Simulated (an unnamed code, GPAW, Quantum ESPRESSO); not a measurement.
# Bands by layer and vacuum level of monolayer H-TaS2, part 7 of 8

How far below the vacuum do the levels of monolayer H-TaS2 lie, and where along the normal do they sit? The plain 1×1 cell leaves out the charge-density wave that the real sheet forms. Spin–orbit coupling is left out of the bands unless a step names it.

unnamed code, Quantum ESPRESSO 7.5 and GPAW 26.7.0; DFT, LDA, plane-wave PAW, default files, scalar-relativistic (the session's first sound run).

So far, work function, upper face (eV): step 3 (relaxing the atoms, LDA) 6.22; step 4 (bands by layer, LDA) 6.22; step 6 (Quantum ESPRESSO: planar potential) 6.23.

## (9) The same cell in GPAW

This step: DFT, LDA, PAW datasets of GPAW, plane waves, scalar-relativistic (GPAW 26.7.0).

GPAW, with its own PAW datasets and plane waves, is a further check on the main run's cell.

run.py reads:

```python
import json
import numpy as np
from ase import Atoms
from ase.parallel import paropen
from gpaw import GPAW, PW, FermiDirac, Mixer, MixerDif, setup_paths

atoms = Atoms(['S', 'Ta', 'S'],
              cell=[[3.337626, 0.0, 0.0], [-1.668813, 2.890469, 0.0], [0.0, 0.0, 18.101413]],
              scaled_positions=[[-0.0, -0.0, 0.584165], [0.333333, 0.666667, 0.500017], [-0.0, -0.0, 0.415863]],
              pbc=(True, True, True),
              magmoms=[0.0, -0.6, 0.0])
params = dict(mode=PW(420),
              xc='LDA',
              kpts={'size': (12, 12, 1), 'gamma': True},
              occupations=FermiDirac(0.05),
              nbands=-8,
              maxiter=200,
              txt='gs.txt',
              mixer=MixerDif(0.05, 8, 80))
atoms.calc = calc = GPAW(**params)
atoms.get_potential_energy()
ef = calc.get_fermi_level()
nk, ns = len(calc.get_ibz_k_points()), calc.get_number_of_spins()
out = dict(free=atoms.get_potential_energy(force_consistent=True), ef=ef, nel=calc.get_number_of_electrons(), cell=atoms.cell[:], frac=atoms.get_scaled_positions(wrap=False),
           eig=[[calc.get_eigenvalues(k, s) for k in range(nk)] for s in range(ns)], forces=atoms.get_forces(apply_constraint=False), moments=atoms.get_magnetic_moments())
out['v'] = calc.get_electrostatic_potential().mean(axis=(0, 1))
out['site_potential'] = calc.get_atomic_electrostatic_potentials()
dos = calc.dos(shift_fermi_level=False)
e = ef + np.arange(-30, 12, 0.05)
out['e'], out['dos'] = e - ef, dos.raw_dos(e, width=0.15)
kpts = [[0.333333, 0.333333, 0.0], [0.316667, 0.316667, 0.0], [0.3, 0.3, 0.0], [0.283333, 0.283333, 0.0], ..., [0.35, 0.3, 0.0]]  # list cut here
bands = calc.fixed_density(kpts=kpts, symmetry='off', txt='bands.txt', convergence={'bands': -2})
out['band_e'] = [[bands.get_eigenvalues(k, s) for k in range(len(kpts))] for s in range(ns)]
bands.write('bands.gpw', mode='all')
with paropen('out.json', 'w') as f:
    json.dump(out, f, default=lambda a: a.tolist())
```

The run is started by

```
> OMP_NUM_THREADS=1 mpirun -n 8 gpaw python run.py > run.log
```

Numbers of over 12 decimals in the logs are rounded to 6 here.

What it wrote:

```text
__  _  _
 | _ |_)|_||  |
 |__||  | ||/\| - 26.7.0

units:  Angstrom and eV
cores:  8
OpenMP: True

Versions:

Paths:

Git-hashes:

OMP_NUM_THREADS: 1

Environment variables:
  GPAW_CPUPY:          False
  GPAW_DEBUG:          False
  GPAW_MPI_BACKEND:    cgpaw
  GPAW_MPI_OPTIONS:    None
  GPAW_NO_C_EXTENSION: False
  GPAW_NO_GPU_MPI:     False
  GPAW_TRACE:          False
  GPAW_USE_GPUS:       False

Input parameters:
  mode=PW(ecut=420.0),
  kpts=MonkhorstPack(size=(12, 12, 1), gamma=True),
  maxiter=200,
  mixer=Pulay(name='pulay', nmaxold=8, beta=0.05, weight=80, sigma=0.015, g_ss=None),
  nbands=-8,
  occupations=Occupations(name='fermi-dirac', width=0.05, fixmagmom=False),
  xc=XC(name='LDA')

Diagonalizing LCAO Hamiltonian
Converting LCAO to pw mode

       S
         Ta

       S

Atoms  # Å, Bohr magnetons
|   | symbol |         x |        y |         z |    initial magnetic moments |
|---|--------|-----------|----------|-----------|-----------------------------|
| 0 |      S |  0.000000 | 0.000000 | 10.574212 | ( 0.0000,  0.0000,  0.0000) |
| 1 |     Ta | -0.000002 | 1.926980 |  9.051014 | ( 0.0000,  0.0000, -0.6000) |
| 2 |      S |  0.000000 | 0.000000 |  7.527708 | ( 0.0000,  0.0000,  0.0000) |

Unit cell  # Å
| periodic |         x |        y |         z |   lengths |     angles |
|----------|-----------|----------|-----------|-----------|------------|
|      yes |  3.337626 | 0.000000 |  0.000000 |  3.337626 |  90.000000 |
|      yes | -1.668813 | 2.890469 |  0.000000 |  3.337626 |  90.000000 |
|      yes |  0.000000 | 0.000000 | 18.101413 | 18.101413 | 119.999999 |

Number of symmetries: 1
Symmetry operations  # r_c * U_cc + t_c -> r_c
|   | kind |            matrix            |
|---|------|------------------------------|
| 0 |  E   |  1, 0, 0,  0, 1, 0,  0, 0, 1 |

BZ-sampling:
  Number of BZ points: 144
  Number of IBZ points: 74

  Monkhorst-Pack size: [12, 12, 1]
  Monkhorst-Pack shift: [0.041667, 0.041667, 0.0]

K-points  # in reciprocal-cell coordinates
|     |                                coordinates |     weight |
|-----|--------------------------------------------|------------|
|   0 | ( -0.00000000,  -0.00000000,   0.00000000) | 0.00694444 |
|   1 | ( -0.00000000,   0.08333333,   0.00000000) | 0.01388889 |
|   2 | ( -0.00000000,   0.16666667,   0.00000000) | 0.01388889 |
|   3 | ( -0.00000000,   0.25000000,   0.00000000) | 0.01388889 |
|   4 | ( -0.00000000,   0.33333333,   0.00000000) | 0.01388889 |
|   5 | ( -0.00000000,   0.41666667,   0.00000000) | 0.01388889 |
|   6 | ( -0.00000000,   0.50000000,   0.00000000) | 0.00694444 |
|   7 | (  0.08333333,  -0.41666667,   0.00000000) | 0.01388889 |
|   8 | (  0.08333333,  -0.33333333,   0.00000000) | 0.01388889 |
|   9 | (  0.08333333,  -0.25000000,   0.00000000) | 0.01388889 |
| ... |                                            |            |
|  73 | (  0.50000000,   0.50000000,   0.00000000) | 0.00694444 |

Plane wave coefficients: 3481
Cutoff: 420.0 eV

Spin-components: 2 (collinear spins)
Bands:           21
Projectors:      16
Spin-degeneracy: 1
Datatype:        complex128

  Storage: CPU
  Wave functions: 173_103_168 bytes (21_637_896 per core)
  Projectors: 94_794_592 bytes (11_849_324 per core)

Parallelization:
  kpt:    8
  domain: 1
  band:   1

Density:
  Valence electrons: 25.0
  Components: 2
  Grid points: [16 16 90]
  Charge: 0.0  # |e|

Potential:
  Grid points: [16 16 90]

species:
  S:
    name:    Sulfur
    Z:       16.0
    valence: 6
    core:    10
    charge:  0.0  # [|e|]
    file:    S.LDA.gz
    compensation charges:
      type: gauss
      rc: 0.24  # [Å]
      lmax: 2
    cutoffs:
      filter: 1.77  # [Å]
      core: 1.66  # [Å]
    projectors
    | kind |    occ | energy [eV] | rcut [Å] |
    |------|--------|-------------|----------|
    |   3s |  2.000 |     -17.278 |    0.974 |
    |   3p |  4.000 |      -7.106 |    0.979 |
    |    s |        |       9.933 |    0.974 |
    |    p |        |      20.105 |    0.979 |
    |    d |        |       0.000 |    0.900 |

    Using partial waves for S as LCAO basis

  Ta:
    name:    Tantalum
    Z:       73.0
    valence: 13
    core:    60
    charge:  0.0  # [|e|]
    file:    Ta.LDA.gz
    compensation charges:
      type: gauss
      rc: 0.42  # [Å]
      lmax: 2
    cutoffs:
      filter: 2.36  # [Å]
      core: 3.45  # [Å]
    projectors
    | kind |    occ | energy [eV] | rcut [Å] |
    |------|--------|-------------|----------|
    |   5s |  2.000 |     -72.979 |    1.365 |
    |   6s |  2.000 |      -5.599 |    1.365 |
    |   5p |  6.000 |     -39.590 |    1.349 |
    |   6p |  0.000 |      -1.483 |    1.349 |
    |   5d |  3.000 |      -3.794 |    1.307 |
    |    d |        |      23.417 |    1.307 |

    Using partial waves for Ta as LCAO basis

Reference energy: -445571.487469  # eV

eigensolver:
  PPCG
  Converge bands: occupied
  niter=2

density mixing:
  Pulay-Mixer
  Linear mixing parameters: 0.05
  Old densities: 8
  Fourier metric: weight=80, sigma=0.015

occupation numbers:
  Fermi-Dirac:
    width: 0.0500  # eV

poisson solver:
  ecut: 3360.0  # eV

xc functional:
  name: None

convergence criteria:
- Maximum [total energy] change in last 3 cyles: 0.0005 eV / valence electron
- Maximum integral of absolute [dens]ity change: 0.0001 electrons / valence electron
- Maximum integral of absolute [eigenst]ate change: 4e-08 eV^2 / valence electron
maximum number of iterations: 200

SCF iterations
|iter     |      energy | eigst |  dens |  magmom |
|---------|-------------|-------|-------|---------|
|iter:   1|  -23.999330 | +0.20 |       |  -0.5990|
|iter:   2|  -23.918677 | -1.27 | -1.05 |  -0.5813|
|iter:   3|  -23.537785 | -1.48 | -1.09 |  -0.4860|
|iter:   4|  -23.502831 | -2.47 | -1.33 |  -0.4519|
|iter:   5|  -23.479428 | -2.15 | -1.40 |  -0.3511|
|iter:   6|  -23.479319 | -3.09 | -1.63 |  -0.2208|
|iter:   7|  -23.478849c| -3.73 | -2.13 |  -0.2002|
|iter:   8|  -23.479811c| -4.38 | -2.28 |  -0.1574|
|iter:   9|  -23.480126c| -4.27 | -2.42 |  -0.1269|
|iter:  10|  -23.480251c| -5.15 | -2.61 |  -0.1167|
|iter:  11|  -23.480348c| -5.66 | -2.66 |  -0.1091|
|iter:  12|  -23.480853c| -5.05 | -2.70 |  -0.0535|
|iter:  13|  -23.480893c| -5.94 | -2.99 |  -0.0466|
|iter:  14|  -23.480981c| -5.71 | -3.04 |  -0.0244|
|iter:  15|  -23.481011c| -5.89 | -3.29 |  -0.0062|
|iter:  16|  -23.481012c| -6.90 | -3.82 |  -0.0054|
|iter:  17|  -23.481012c| -7.52c| -3.87 |  -0.0051|
|iter:  18|  -23.481013c| -7.08 | -3.89 |  -0.0010|
|iter:  19|  -23.481014c| -7.50c| -4.34c|  -0.0003|

Converged in 19 steps
Energy contributions relative to reference atoms: (reference = -445571.487469)

Energy contributions:
  Kinetic:          18.280522
  Coulomb:         -20.204530
  Zero:             -0.215799
  External:          0.000000
  Xc:              -21.331071
  Entropy:          -0.020271
  Spinorbit:         0.000000
  ----------------------------
  Free energy:     -23.491149
  Extrapolated:    -23.481014

dipole moment: (-13.778355, -16.717932, 0.000019)  # |e|*Ang

Total magnetic moment: (0.000000, 0.000000, -0.000335)

Local magnetic moments
|        x |        y |         z |
|----------|----------|-----------|
| 0.000000 | 0.000000 | -0.000136 |  # S    0
| 0.000000 | 0.000000 |  0.000154 |  # Ta   1
| 0.000000 | 0.000000 | -0.000136 |  # S    2

Fermi level: -1.923
Eigenvalues  # (at kpt = [-0.000, -0.000, 0.000])
| band index |      eig [eV] | occ [0-1] |      eig [eV] | occ [0-1] |
|------------|---------------|-----------|---------------|-----------|
|          0 |       -69.647 |     1.000 |       -69.647 |     1.000 |
|        ... |               |           |               |           |
|          4 |       -15.946 |     1.000 |       -15.947 |     1.000 |
|          5 |       -14.231 |     1.000 |       -14.231 |     1.000 |
|          6 |        -7.451 |     1.000 |        -7.451 |     1.000 |
|          7 |        -4.514 |     1.000 |        -4.514 |     1.000 |
|          8 |        -4.514 |     1.000 |        -4.514 |     1.000 |
|          9 |        -3.308 |     1.000 |        -3.308 |     1.000 |
|         10 |        -3.308 |     1.000 |        -3.308 |     1.000 |
|         11 |        -3.276 |     1.000 |        -3.276 |     1.000 |
|         12 |        -0.755 |     0.000 |        -0.755 |     0.000 |
|         13 |         1.343 |     0.000 |         1.343 |     0.000 |
|         14 |         1.343 |     0.000 |         1.343 |     0.000 |
|         15 |         1.580 |     0.000 |         1.580 |     0.000 |
|         16 |         1.580 |     0.000 |         1.580 |     0.000 |
|         17 |         2.632 |     0.000 |         2.632 |     0.000 |
|         18 |         3.954 |     0.000 |         3.954 |     0.000 |
|         19 |         4.068 |     0.000 |         4.068 |     0.000 |
|         20 |         4.976 |     0.000 |         4.976 |     0.000 |

No gap
No difference between direct/indirect transitions

Forces  # eV/Ang
|        x |        y |        z |
|----------|----------|----------|
| -0.00002 |  0.00001 |  0.08524 |  # S    0
|  0.00003 | -0.00001 | -0.00132 |  # Ta   1
| -0.00001 |  0.00001 | -0.08443 |  # S    2

```

Hardware: 8 MPI ranks of Intel Xeon at 2.60GHz (Ice Lake), shared host.

This step gave:

* free energy: -23.49 eV
* Fermi energy: -1.923 eV
* work function, upper face: 6.230 eV
* work function, lower face: 6.230 eV
* DOS at the Fermi level: 2.481 states/eV/cell

A(k,E), total, spin up over k along the path and E. Zero: Fermi level.

Ten even steps from '_' (0.01 eV⁻¹) to '@' (3.18 eV⁻¹), each cell a mean:
```
==..____________________________________________________..==
____________________________________________________________
__________________..==++++++==::____________________________
++--____________--==..______..--==..__________________..--++
__::==--....::==::______________..==::__________..::====::__
______::==++--..__________________..--++====++++++--..______
________..::--====--::..____::--::..............____________
__..::==++--::....::==##%%##++----==++++++**####++--::....__
++==--..__________::**@@@@@@**==....--++**++====**++--==++++
________..==++++%%%%**::..::++**@@%%==..__________--::______
====::--++----**%%%%**%%@@@@**##**--++++::..______..==--====
::--##%%++++++++::::++--::::++--::==::..--++++++++++++%%--::
++**++--..::==..::==..________----..==--..........::::--++++
++++--==**%%------______________::==--##@@##++++++++====++++
......====::++--__________________..--::..==++++++==::......
%%@@%%==--++++++--..____________::==++::________..::==**%%%%
--::--==--..____::====::::::====--....--==::______..==++----
____________________..------..__________..==++++++==::______
____________________________________________________________
____________________________________________________________
____________________________________________________________
____________________________________________________________
```
Columns: k along the path (Å⁻¹) from 0 to 2.97; rows upwards: E (eV) from -7.7 to 2.24.

Peaks of A(k,E) at the labelled points: for each region the eleven nearest the zero at most, each over 6 % of that point's highest, and the highest may be left out; weight and spread sum the levels within three half widths or 0.3 eV, so near peaks share levels. Peaks of the spectral function, the first 40 of 53 rows:

| point | weight on | E (eV) | A (1/eV) | weight near the peak | rms spread of levels (eV) |
| --- | --- | --- | --- | --- | --- |
| K | total | -5 | 7.105 | 4 | 0.149 |
| K | total | -4.7 | 7.168 | 4 | 0.149 |
| K | total | -3.9 | 6.844 | 2 | 0 |
| K | total | -3.42 | 6.792 | 2 | 0 |
| K | total | -2.64 | 6.592 | 2 | 0 |
| K | total | -1.56 | 6.479 | 2 | 0 |
| K | total | 0.66 | 6.419 | 2 | 0 |
| K | total | 2.18 | 6.396 | 2 | 0 |
| K | top | -5 | 1.93 | 1.156 | 0.148 |
| K | top | -4.7 | 2.195 | 1.156 | 0.148 |
| K | top | -3.9 | 1.964 | 0.572 | 0 |
| K | top | -3.42 | 1.962 | 0.575 | 0 |
| K | top | -2.64 | 2.585 | 0.792 | 0 |
| K | top | -1.56 | 2.037 | 0.629 | 0 |
| K | top | 0.66 | 0.774 | 0.24 | 0 |
| K | top | 2.18 | 0.435 | 0.135 | 0 |
| K | middle | -5 | 0.77 | 0.359 | 0.144 |
| K | middle | -4.7 | 0.536 | 0.359 | 0.144 |
| K | middle | -3.9 | 1.087 | 0.312 | 0 |
| K | middle | -3.42 | 1.811 | 0.555 | 0 |
| K | middle | -1.56 | 0.751 | 0.23 | 0 |
| K | middle | 0.66 | 3.73 | 1.167 | 0 |
| K | middle | 2.18 | 3.696 | 1.158 | 0 |
| Γ | total | -5.52 | 6.356 | 2 | 0 |
| Γ | total | -2.6 | 12.77 | 4 | 0 |
| Γ | total | -1.38 | 18.75 | 6 | 0.015 |
| Γ | total | 1.16 | 6.411 | 2 | 0 |
| Γ | top | -5.52 | 1.624 | 0.511 | 0 |
| Γ | top | -2.6 | 2.171 | 0.675 | 0 |
| Γ | top | -1.38 | 5.195 | 1.67 | 0.015 |
| Γ | top | 1.16 | 1.63 | 0.508 | 0 |
| Γ | middle | -5.52 | 2.303 | 0.726 | 0 |
| Γ | middle | -2.6 | 4.808 | 1.517 | 0 |
| Γ | middle | -1.38 | 2.015 | 0.632 | 0.013 |
| Γ | middle | 1.16 | 1.083 | 0.337 | 0 |
| M | total | -5.76 | 6.386 | 2 | 0 |
| M | total | -4.32 | 6.66 | 2 | 0 |
| M | total | -3.78 | 6.716 | 2 | 0 |
| M | total | -2.98 | 6.562 | 2 | 0 |
| M | total | -1.32 | 12.03 | 4 | 0.026 |

From the Fermi level. Planar mean, electrostatic potential against z:

| z (Å) | planar mean, electrostatic potential (eV) |
| --- | --- |
| 0.0 | 6.23 |
| 0.5 | 6.23 |
| 1.0 | 6.23 |
| 1.5 | 6.23 |
| 2.0 | 6.23 |
| 2.5 | 6.23 |
| 3.0 | 6.23 |
| 3.5 | 6.23 |
| 4.0 | 6.23 |
| 4.5 | 6.23 |
| 5.0 | 6.21 |
| 5.5 | 6.15 |
| 6.0 | 5.85 |
| 6.5 | 4.36 |
| 7.0 | -2.29 |
| 7.5 | -16.0 |
| 8.0 | -7.38 |
| 8.5 | -9.74 |
| 9.0 | -20.0 |
| 9.5 | -12.1 |
| 10.0 | -6.28 |
| 10.5 | -15.8 |
| 11.0 | -5.00 |
| 11.5 | 3.65 |
| 12.0 | 5.70 |
| 12.5 | 6.12 |
| 13.0 | 6.21 |
| 13.5 | 6.23 |
| 14.0 | 6.23 |
| 14.5 | 6.23 |
| 15.0 | 6.23 |
| 15.5 | 6.23 |
| 16.0 | 6.23 |
| 16.5 | 6.23 |
| 17.0 | 6.23 |
| 17.5 | 6.23 |
| 18.0 | 6.23 |

The DOS has structure finer than the step of the table below, so its rows give means over 0.5 eV, whole bins alone (the curve runs from -15.3 to 5.6 eV). Peaks (eV: height): -11.90: 4.6, -4.90: 3.09, -3.80: 4.11, -2.90: 5.08, -1.30: 3.77, 3.30: 5.99, 4.50: 3.46.

DOS against E, zero at the Fermi level; means over each step:

E (eV), DOS (states/eV/cell) and a bar:
```
    -15.0       0.00 
    -14.5       0.00 
    -14.0       0.29 ##
    -13.5       0.61 ####
    -13.0       0.78 #####
    -12.5       1.87 ############
    -12.0       3.97 ##########################
    -11.5       0.48 ###
    -11.0       0.00 
    -10.5       0.00 
    -10.0       0.00 
     -9.5       0.00 
     -9.0       0.00 
     -8.5       0.00 
     -8.0       0.00 
     -7.5       0.00 
     -7.0       0.00 
     -6.5       0.00 
     -6.0       0.11 #
     -5.5       1.39 #########
     -5.0       2.57 #################
     -4.5       1.52 ##########
     -4.0       3.24 ######################
     -3.5       2.10 ##############
     -3.0       3.02 ####################
     -2.5       2.84 ###################
     -2.0       2.12 ##############
     -1.5       2.51 #################
     -1.0       2.44 ################
     -0.5       0.78 #####
      0.0       2.20 ###############
      0.5       0.83 #####
      1.0       0.33 ##
      1.5       0.02 
      2.0       0.04 
      2.5       0.35 ##
      3.0       3.07 ####################
      3.5       4.51 ##############################
      4.0       2.44 ################
      4.5       2.48 #################
      5.0       1.59 ###########
```

Levels are drawn here with a half width of 0.1 eV, so heights of A(k,E) don't compare between steps with other widths.

[end of part 7 of 8]

[Logs are printed without paths, hosts, clocks, repeated set-up lines and the standing remarks that a program may print on its own settings, such as how far it seeks lower states.]

[Hosts, paths, dates, database ids (printed as entryN), source tags and the programs' standing remarks are cut or masked in the printed files.]

[Maps of the electrostatic potential energy from the unnamed code leave out the sawtooth potential of an applied field or a dipole correction, so their vacuum need not be flat; work functions include it.]
